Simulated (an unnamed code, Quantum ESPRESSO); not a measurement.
## GaP (F-43m): zone-centre phonons

Aim: the zone-centre modes of GaP (F-43m).

Calculated with Quantum ESPRESSO 7.5; DFT PBE, scalar-relativistic, plane waves, JTH PAW pseudopotentials.

### 1. The structure

The structure is cubic, space group F-43m (No. 216). Conventional cell: a = 5.451 Å, b = 5.451 Å, c = 5.451 Å, α = 90.00°, β = 90.00°, γ = 90.00°. Nearest to Ga lie 4 P at 2.36 Å. Nearest to P lie 4 Ga at 2.36 Å. Farther neighbours are not listed.

### 2. A first look

A cheap run with smearing and empty bands tells whether the crystal has a gap, which decides between fixed occupations and smearing later on.

probe.in reads:

```
&CONTROL
  calculation = 'scf'
  prefix      = 'x'
  outdir      = './tmp'
  pseudo_dir  = './pseudo'
  tprnfor     = .true.
  tstress     = .true.
  verbosity   = 'high'
/
&SYSTEM
  ibrav       = 2
  celldm(1)   = 10.29995224
  nat         = 2
  ntyp        = 2
  ecutwfc     = 50.0
  ecutrho     = 250.0
  occupations = 'smearing'
  smearing    = 'gaussian'
  degauss     = 0.01
/
&ELECTRONS
  conv_thr         = 1.0d-07
  mixing_beta      = 0.7
  electron_maxstep = 100
/
ATOMIC_SPECIES
 Ga     69.7230  Ga.upf
 P      30.9738  P.upf
ATOMIC_POSITIONS crystal
 Ga     0.000000000   0.000000000   0.000000000
 P      0.250000000   0.250000000   0.250000000
K_POINTS automatic
 6 6 6 0 0 0
```

Started as:

```console
OMP_NUM_THREADS=1 mpirun -n 4 pw.x -nk 4 -in probe.in > probe.out
```

The log of the run:

```text
[banners, grids, parts of the stress and lines that vanish by symmetry left out]
Program PWSCF v.7.5
     file Ga.upf: wavefunction(s)  0S 4P 0P 3D 0D renormalized
     file P.upf: wavefunction(s)  0S 0P renormalized
[...]
kinetic-energy cutoff     =      50.0000  Ry
     charge density cutoff     =     250.0000  Ry
     scf convergence threshold =      1.0E-07
[...]
Exchange-correlation= SLA PW PBX PBC
                           (   1   4   3   4   0   0   0)
[...]
24 Sym. Ops. (no inversion) found
[...]
(     0          1          0      )
                  (     0          0          1      )
[...]
(  0.0000000  1.0000000  0.0000000 )
                  (  0.0000000  0.0000000  1.0000000 )
[...]
(     1          0         -1      )
                  (     0          0         -1      )
[...]
(  0.0000000  1.0000000  0.0000000 )
[...]
(    -1          0          1      )
                  (    -1          0          0      )
[...]
(  0.0000000  0.0000000  1.0000000 )
                  (  0.0000000 -1.0000000  0.0000000 )
[...]
number of k points=    16  Gaussian smearing, width (Ry)=  0.0100
[...]
End of self-consistent calculation
[...]
the Fermi energy is     8.1123 ev
!    total energy              =    -333.52289083 Ry
[...]
convergence has been achieved in   6 iterations
[...]
atom    1 type  1   force =     0.00000000    0.00000000    0.00000000
     atom    2 type  2   force =     0.00000000    0.00000000    0.00000000
[...]
Total force =     0.000000     Total SCF correction =     0.000000
[...]
total   stress  (Ry/bohr**3)                   (kbar)     P=       22.77
[...]
XML data file, charge density, pseudopotentials, collected wavefunctions

   JOB DONE.
```

The job ended after 5.2 s (4 MPI ranks of Arm Neoverse N1, shared host; 20 s of CPU time).

Read from the output:

| Quantity | Value |
| --- | --- |
| volume per atom | 20.24 Å³ |
| pressure | 2.277 GPa |
| gap on the k-mesh | 1.650 eV |

A gap of 1.6 eV opens on this mesh, so the crystal is taken as an insulator; the start stands at 2.3 GPa.

### 3. Relaxation

The harmonic expansion starts where the forces on the atoms vanish, and stress shifts the frequencies, so cell and atoms are relaxed with tight thresholds.

relax.in reads:

```
&CONTROL
  calculation   = 'vc-relax'
  prefix        = 'x'
  outdir        = './tmp'
  pseudo_dir    = './pseudo'
  tprnfor       = .true.
  tstress       = .true.
  forc_conv_thr = 2.0d-05
  etot_conv_thr = 1.0d-07
  nstep         = 40
/
&SYSTEM
  ibrav       = 2
  celldm(1)   = 10.29995224
  nat         = 2
  ntyp        = 2
  ecutwfc     = 50.0
  ecutrho     = 250.0
  occupations = 'fixed'
  nbnd        = 11
/
&ELECTRONS
  conv_thr         = 1.0d-11
  mixing_beta      = 0.7
  electron_maxstep = 100
/
&IONS
/
&CELL
  press_conv_thr = 0.1
/
ATOMIC_SPECIES
 Ga     69.7230  Ga.upf
 P      30.9738  P.upf
ATOMIC_POSITIONS crystal
 Ga     0.000000000   0.000000000   0.000000000
 P      0.250000000   0.250000000   0.250000000
K_POINTS automatic
 8 8 8 0 0 0
```

Started as:

```console
OMP_NUM_THREADS=1 mpirun -n 4 pw.x -nk 4 -in relax.in > relax.out
```

The log of the run:

```text
[banners, grids, parts of the stress and lines that vanish by symmetry left out]
[banner, memory and clock lines left out]
Program PWSCF v.7.5

[...]
kinetic-energy cutoff     =      50.0000  Ry
     charge density cutoff     =     250.0000  Ry
     scf convergence threshold =      1.0E-11
[...]
energy convergence thresh.=      1.0E-07
     force convergence thresh. =      2.0E-05
     press convergence thresh. =      1.0E-01
     Exchange-correlation= SLA PW PBX PBC
                           (   1   4   3   4   0   0   0)
[...]
24 Sym. Ops. (no inversion) found
[...]
number of k points=    29
[...]
End of self-consistent calculation
[...]
highest occupied, lowest unoccupied level (ev):     7.5292    9.1708
!    total energy              =    -333.52389711 Ry
[...]
convergence has been achieved in  10 iterations
[...]
atom    1 type  1   force =    -0.00000000    0.00000000   -0.00000000
     atom    2 type  2   force =     0.00000000    0.00000000    0.00000000
     Total force =     0.000000     Total SCF correction =     0.000000
[...]
total   stress  (Ry/bohr**3)                   (kbar)     P=       24.49
[...]
number of bfgs steps    =   0
[...]
CELL_PARAMETERS (alat= 10.29995224)
[...]
ATOMIC_POSITIONS (crystal)
Ga              -0.0000000000       -0.0000000000        0.0000000000
P                0.2500000000        0.2500000000        0.2500000000
[...]
New effective cutoffs (rho, wfc):  246.15   49.57
[...]
End of self-consistent calculation
[...]
highest occupied, lowest unoccupied level (ev):     7.3673    9.0015
!    total energy              =    -333.52434216 Ry
[...]
convergence has been achieved in  16 iterations
[...]
atom    1 type  1   force =     0.00000000    0.00000000   -0.00000000
     atom    2 type  2   force =     0.00000000    0.00000000    0.00000000
     Total force =     0.000000     Total SCF correction =     0.000000
[...]
total   stress  (Ry/bohr**3)                   (kbar)     P=       13.90
[...]
number of bfgs steps    =   1
[...]
CELL_PARAMETERS (alat= 10.29995224)
[...]
ATOMIC_POSITIONS (crystal)
Ga              -0.0000000000        0.0000000000        0.0000000000
P                0.2500000000        0.2500000000        0.2500000000
[...]
New effective cutoffs (rho, wfc):  243.92   49.12
[...]
End of self-consistent calculation
[...]
highest occupied, lowest unoccupied level (ev):     7.1924    8.7853
!    total energy              =    -333.52455628 Ry
[...]
convergence has been achieved in  19 iterations
[...]
atom    1 type  1   force =    -0.00000000   -0.00000000    0.00000000
     atom    2 type  2   force =     0.00000000    0.00000000   -0.00000000
     Total force =     0.000000     Total SCF correction =     0.000000
[...]
total   stress  (Ry/bohr**3)                   (kbar)     P=        2.86
[...]
number of bfgs steps    =   2
[...]
CELL_PARAMETERS (alat= 10.29995224)
[...]
ATOMIC_POSITIONS (crystal)
[...]
New effective cutoffs (rho, wfc):  243.34   49.00
[...]
End of self-consistent calculation
[...]
highest occupied, lowest unoccupied level (ev):     7.1470    8.7277
!    total energy              =    -333.52456633 Ry
[...]
convergence has been achieved in  14 iterations
[...]
atom    1 type  1   force =    -0.00000000   -0.00000000    0.00000000
     atom    2 type  2   force =    -0.00000000    0.00000000   -0.00000000
     Total force =     0.000000     Total SCF correction =     0.000000
[...]
total   stress  (Ry/bohr**3)                   (kbar)     P=        0.10
[...]
number of bfgs steps    =   3
[...]
CELL_PARAMETERS (alat= 10.29995224)
[...]
ATOMIC_POSITIONS (crystal)
[...]
New effective cutoffs (rho, wfc):  243.32   49.00
[...]
End of self-consistent calculation
[...]
highest occupied, lowest unoccupied level (ev):     7.1453    8.7249
!    total energy              =    -333.52456634 Ry
[...]
convergence has been achieved in  18 iterations
[...]
atom    1 type  1   force =     0.00000000    0.00000000    0.00000000
     atom    2 type  2   force =    -0.00000000    0.00000000    0.00000000
     Total force =     0.000000     Total SCF correction =     0.000000
[...]
total   stress  (Ry/bohr**3)                   (kbar)     P=        0.00
[...]
bfgs converged in   5 scf cycles and   4 bfgs steps
[...]
End of BFGS Geometry Optimization
     Final enthalpy           =    -333.5245663370 Ry
     File ./tmp/x.bfgs deleted, as requested
[...]
CELL_PARAMETERS (alat= 10.29995224)
[...]
ATOMIC_POSITIONS (crystal)
Ga              -0.0000000000        0.0000000000        0.0000000000
P                0.2500000000        0.2500000000        0.2500000000
[...]
Final scf calculation at the relaxed structure.
[...]
kinetic-energy cutoff     =      50.0000  Ry
     charge density cutoff     =     250.0000  Ry
     scf convergence threshold =      1.0E-13
[...]
press convergence thresh. =      1.0E-01
     Exchange-correlation= SLA PW PBX PBC
                           (   1   4   3   4   0   0   0)
[...]
24 Sym. Ops. (no inversion) found
[...]
number of k points=    29
[...]
c_bands:  1 eigenvalues not converged
[...]
End of self-consistent calculation
[...]
highest occupied, lowest unoccupied level (ev):     7.1453    8.7249
!    total energy              =    -333.52461414 Ry
[...]
convergence has been achieved in  13 iterations
[...]
atom    1 type  1   force =    -0.00000000    0.00000000   -0.00000000
     atom    2 type  2   force =     0.00000000   -0.00000000    0.00000000
     Total force =     0.000000     Total SCF correction =     0.000000
[...]
total   stress  (Ry/bohr**3)                   (kbar)     P=       -0.06
[...]
XML data file, charge density, pseudopotentials, collected wavefunctions
```

Elapsed: 65 s, on 4 MPI ranks; 4.3 min of CPU time.

Step by step:

```tsv
step	energy less that of the first step (eV)	largest force (eV/Å)	pressure (GPa)	volume (Å³)
1	0.0000	0.0000	2.45	40.48
2	-0.0061	0.0000	1.39	40.99
3	-0.0090	0.0000	0.29	41.55
4	-0.0091	0.0000	0.01	41.70
5	-0.0091	0.0000	0.00	41.71
6	-0.0098	0.0000	-0.01	41.71
```

```tsv
conventional cell, symmetrised	before	after	change
a (Å)	5.451	5.505	+1.0 %
b (Å)	5.451	5.505	+1.0 %
c (Å)	5.451	5.505	+1.0 %
volume (Å³/atom)	20.24	20.85	+3.0 %
```

The relaxed structure:

```
CELL_PARAMETERS angstrom
-2.75247 0.00000 2.75247
0.00000 2.75247 2.75247
-2.75247 2.75247 0.00000
ATOMIC_POSITIONS crystal
Ga 0.00000 0.00000 0.00000
P 0.25000 0.25000 0.25000
```

The last row of the table of steps is pw.x's closing run on a basis chosen anew for the final cell, so its energy can jump.

Read from the output:

```yaml
volume_per_atom: 20.85 Å³
pressure: -0.006000 GPa
gap_on_the_k_mesh: 1.580 eV
```

The volume changes by +3.0 % from the cell with which this run began.

### 4. Self-consistent run for the response

The response is built on this ground state, so it is converged far tighter than an energy would need. With a gap, occupations are fixed, which also allows the response to an electric field.

scf.in reads:

```
&CONTROL
  calculation = 'scf'
  prefix      = 'x'
  outdir      = './tmp'
  pseudo_dir  = './pseudo'
  tprnfor     = .true.
  tstress     = .true.
/
&SYSTEM
  ibrav       = 2
  celldm(1)   = 10.40282893
  nat         = 2
  ntyp        = 2
  ecutwfc     = 50.0
  ecutrho     = 250.0
  occupations = 'fixed'
  nbnd        = 11
/
&ELECTRONS
  conv_thr         = 1.0d-12
  mixing_beta      = 0.7
  electron_maxstep = 100
/
ATOMIC_SPECIES
 Ga     69.7230  Ga.upf
 P      30.9738  P.upf
ATOMIC_POSITIONS crystal
 Ga     0.000000000   0.000000000   0.000000000
 P      0.250000000   0.250000000   0.250000000
K_POINTS automatic
 8 8 8 0 0 0
```

Started as:

```console
OMP_NUM_THREADS=1 mpirun -n 4 pw.x -nk 4 -in scf.in > scf.out
```

The log of the run:

```text
[banners, grids, parts of the stress and lines that vanish by symmetry left out]
[banner, memory and clock lines left out]
Program PWSCF v.7.5

[...]
kinetic-energy cutoff     =      50.0000  Ry
     charge density cutoff     =     250.0000  Ry
     scf convergence threshold =      1.0E-12
[...]
Exchange-correlation= SLA PW PBX PBC
                           (   1   4   3   4   0   0   0)
[...]
24 Sym. Ops. (no inversion) found
[...]
number of k points=    29
[...]
End of self-consistent calculation
[...]
highest occupied, lowest unoccupied level (ev):     7.1453    8.7249
!    total energy              =    -333.52461414 Ry
[...]
convergence has been achieved in  11 iterations
[...]
atom    1 type  1   force =    -0.00000000    0.00000000   -0.00000000
     atom    2 type  2   force =     0.00000000    0.00000000   -0.00000000
     Total force =     0.000000     Total SCF correction =     0.000000
[...]
total   stress  (Ry/bohr**3)                   (kbar)     P=       -0.07
[...]
XML data file, charge density, pseudopotentials, collected wavefunctions
```

It took 10 s on 4 MPI ranks.

This step gave:

- pressure: -0.007000 GPa

The cell stands at -0.0070 GPa, close enough for phonons.

(Continued in part 2 of 3.)

[Host names and launcher messages were left out of these logs when they were recorded.]

[Logs are printed without paths, hosts, clocks, repeated set-up lines and the standing remarks that a program may print on its own settings, such as how far it seeks lower states.]

[Hosts, paths, dates, database ids (printed as entryN), source tags and the programs' standing remarks are cut or masked in the printed files.]
